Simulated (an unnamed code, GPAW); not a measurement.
## Energy-loss spectra of SiSe2 (model structure) at finite momentum

What would EELS show for SiSe2 (model structure) at finite q? The cell was made here by substitution or stacking, whether or not such a phase is known. The cell is first relaxed with the unnamed code.

Program: GPAW 26.7.0. Level of theory: DFT, PBE, plane-wave PAW (GPAW data sets), scalar-relativistic, RPA, finite momentum transfer. Results are calculated unless marked as measured.

Most raw output is cut from this account.

## 1. The starting structure

The cell holds 3 atoms: 2 Se and 1 Si. Its edges and angles: a = 3.558 Å, b = 3.558 Å, c = 29.505 Å, α = 90.0°, β = 90.0°, γ = 120.0°. All Sn replaced by Si in a single layer of SnSe2. Vacuum lies along c. The height across the vacuum is the one that the program set for its solve, not the one typed.

## 2. Relaxation

Spectra hang on bond lengths, so the cell is first brought to its minimum.

This step: DFT, PBE, plane-wave PAW, default files, scalar-relativistic, relaxation (unnamed code).

Input file input.yaml:

```yaml
crystal:
  lattice:
    - [3.55760369, 0.0, 0.0]
    - [-1.77880185, 3.08097517, 0.0]
    - [0.0, 0.0, 19.055728]
  atoms:
    - { symbol: Se, position: [0.33333333, 0.66666667, 0.42515242] }
    - { symbol: Se, position: [0.66666667, 0.33333333, 0.57484758] }
    - { symbol: Si, position: [0.0, 0.0, 0.5] }
  periodic: [true, true, false]
kpoints:
  mp_grid: { grid: [7, 7, 1] }
scf:
  occupations: { method: fermi_dirac, width: 0.05 }
hamiltonian:
  xc: pbe
output:
  forces: true
  stress: true
relax:
  f_tol: 0.02
  max_steps: 50
  cell: {}
```

Command:

```console
dft run input.yaml --threads 1 --pin off --max-ram 4096MiB --backend cpu --events-out ev --progress --plain --runs-dir out
```

It took 17 s on 1 thread of Arm Neoverse V2, shared host; peak memory 0.46 GiB.

With the open boundary the program solves in a cell lengthened to 29.5 Å along the normal; volumes below are of that cell.

Step by step:

```csv
step,energy less that of the first step (eV),largest force component (eV/Å),volume (Å³)
1,0.0000,0.0109,323.40
2,-0.0080,0.2705,313.86
3,0.0169,0.5774,308.80
4,-0.0138,0.0076,315.06
5,-0.0138,0.0004,314.76
6*,-0.0137,0.0004,314.76
```

Relaxation steps marked * repeat the geometry before them on a plane-wave basis chosen anew for their cell, so energy and pressure can jump there. Relaxation step 3 was tried and not accepted.

Forces are held to the 12 operations that the run works with; a distortion that breaks them can't arise in this run.

```csv
cell as run,before,after,change
a (Å),3.558,3.510,-1.3 %
b (Å),3.558,3.510,-1.3 %
```

The relaxed structure:

```
Se Si
1.0
     3.50973    0.00000    0.00000
    -1.75486    3.03951    0.00000
     0.00000    0.00000   29.50510
Se Si
2 1
Direct
  0.33333 0.66667 0.27427
  0.66667 0.33333 0.37157
  0.00000 0.00000 0.32292
```

The relaxation ends with a largest force component of 3.8e-4 eV/Å.

## 3. Ground state

First the ground state: is it a metal or has it a gap?

This step: DFT, PBE, plane-wave PAW (GPAW data sets), scalar-relativistic, ground state (GPAW 26.7.0).

The cell differs from the one that the last finished run ended in (c 29.505 → 19.056 Å).

Input file gs.py:

```python
from ase import Atoms
from ase.dft.bandgap import bandgap
from gpaw import GPAW, PW, FermiDirac

atoms = Atoms(['Se', 'Se', 'Si'],
              cell=[[3.50972556, 0.00000000, 0.00000000],
                    [-1.75486278, 3.03951149, 0.00000000],
                    [0.00000000, 0.00000000, 19.05572800]],
              scaled_positions=[[0.33333333, 0.66666667, 0.42467219],
                                [0.66666667, 0.33333333, 0.57532781],
                                [0.00000000, 0.00000000, 0.50000000]],
              pbc=[True, True, False])
atoms.calc = GPAW(mode=PW(500), xc='PBE', kpts={'size': (7, 7, 1), 'gamma': True},
                  occupations=FermiDirac(0.05), maxiter=150, txt='gs.txt')
print('energy (eV)', atoms.get_potential_energy())
print('Fermi level (eV)', atoms.calc.get_fermi_level())
print('valence electrons', atoms.calc.get_number_of_electrons())
print('gap (eV)', bandgap(atoms.calc, output=None)[0])
print('direct gap (eV)', bandgap(atoms.calc, direct=True, output=None)[0])
atoms.calc.write('gs.gpw')
```

Command:

```console
OMP_NUM_THREADS=1 python gs.py
```

This step gave:

* energy: -13.36 eV
* Fermi energy: -1.762 eV
* gap on the k-mesh: 0.6111 eV
* direct gap on the mesh: 1.177 eV
* electrons: 16

There is a gap, 0.61 eV on this mesh (points off the mesh can give less).

## 4. Bands for the response

The response needs many more empty bands than the density does.

This step: DFT, PBE, plane-wave PAW (GPAW data sets), scalar-relativistic, bands at fixed density (GPAW 26.7.0).

Input file nscf.py:

```python
from ase.dft.bandgap import bandgap
from gpaw import GPAW, FermiDirac

calc = GPAW('gs.gpw').fixed_density(kpts={'size': (18, 18, 1), 'gamma': True}, nbands=50, convergence={'bands': 44},
                                    occupations=FermiDirac(0.001), txt='nscf.txt')
print('gap (eV)', bandgap(calc, output=None)[0])
print('direct gap (eV)', bandgap(calc, direct=True, output=None)[0])
print('top band over the Fermi level (eV)', min(calc.get_eigenvalues(kpt=k)[43] for k in range(len(calc.get_ibz_k_points()))) - calc.get_fermi_level())
calc.write('full.gpw', mode='all')
```

Command:

```console
OMP_NUM_THREADS=1 python nscf.py
```

Read-outs, printed or worked out from the files:

* gap on the k-mesh: 0.4933 eV
* direct gap on the mesh: 1.088 eV

## 5. Loss at finite momentum

The inverse dielectric function at finite momentum is what electrons and inelastic X-rays measure.

This step: DFT, PBE, plane-wave PAW (GPAW data sets), scalar-relativistic, RPA, finite momentum transfer (GPAW 26.7.0).

Input file eels.py:

```python
import numpy as np
from gpaw.response.df import DielectricFunction

df = DielectricFunction('full.gpw', frequencies={'type': 'nonlinear', 'domega0': 0.03, 'omega2': 8},
                        ecut=30,
                        eta=0.2,
                        nbands=44,
                        truncation='2D',
                        txt='df.txt')
for i, q_c in enumerate([[0.0555555556, 0.0000000000, 0.0000000000], [0.1666666667, 0.0000000000, 0.0000000000], [0.3333333333, 0.0000000000, 0.0000000000], [0.5000000000, 0.0000000000, 0.0000000000], [0.7777777778, 0.0000000000, 0.0000000000], [1.0000000000, 0.0000000000, 0.0000000000]]):
    df.get_eels_spectrum(xc='RPA', q_c=np.array(q_c), filename=f'eels_{i}.csv')
```

Command:

```console
OMP_NUM_THREADS=1 python eels.py
```

Numbers from this step:

* centre of weight of the strongest loss peak in the window: 10.18 eV

The momentum lies along (0.87, 0.50, 0.00); shown as far as the bands summed reach, 18 eV; for a sheet the height is as the program scales it; sum at mesh points, not converged in k. The loss function −Im 1/ε(q,E) by energy loss; read off at these points:

```csv
energy loss (eV),q = 0.11 Å⁻¹,q = 0.34 Å⁻¹,q = 0.69 Å⁻¹,q = 1.03 Å⁻¹,q = 1.61 Å⁻¹
0.0,0,0,0,0,0
1.0,0.00998,0.00270,0.00183,0.00190,9.0e-4
2.0,0.0493,0.0140,0.0101,0.00841,0.00462
3.0,0.0877,0.0315,0.0209,0.0150,0.00927
4.0,0.170,0.0376,0.0200,0.0247,0.0137
5.0,0.258,0.0559,0.0254,0.0216,0.0290
6.0,0.449,0.0932,0.0560,0.0503,0.0395
7.0,0.632,0.170,0.0920,0.0865,0.0486
8.0,0.983,0.282,0.182,0.126,0.0668
9.0,1.33,0.371,0.195,0.115,0.0734
10.0,1.88,0.405,0.172,0.0980,0.0735
11.0,1.50,0.492,0.171,0.126,0.0886
12.0,1.09,0.596,0.205,0.123,0.107
13.0,0.931,0.634,0.212,0.145,0.102
14.0,0.729,0.709,0.270,0.146,0.110
15.0,0.611,0.764,0.303,0.174,0.107
15.8,0.483,0.877,0.354,0.196,0.120
16.0,0.444,0.877,0.372,0.190,0.117
17.0,0.327,0.731,0.456,0.207,0.128
18.0,0.252,0.561,0.491,0.247,0.144
```

The loss function −Im 1/ε(q,E) (q = 0.11 Å⁻¹) has its highest peak at 10.1 eV.

## 6. Outcome

- centre of weight of the strongest loss peak in the window (loss at finite momentum, q = 0.12 per Å): 10.2 eV

**Reading.** At q = 0.11 Å⁻¹ the loss function has distinct maxima near 10.1 eV. Heights and fine structure depend on the k-mesh and the broadening typed. The window ends at 18 eV, and stronger loss can lie above it. Excitons are missing, and the PBE gap shifts the onset of loss.

[Machine, clock and banner lines and Python warnings are left out of the logs.]

[Logs are printed without paths, hosts, clocks, repeated set-up lines and the standing remarks that a program may print on its own settings, such as how far it seeks lower states.]

[Hosts, paths, dates, database ids (printed as entryN), source tags and the programs' standing remarks are cut or masked in the printed files.]
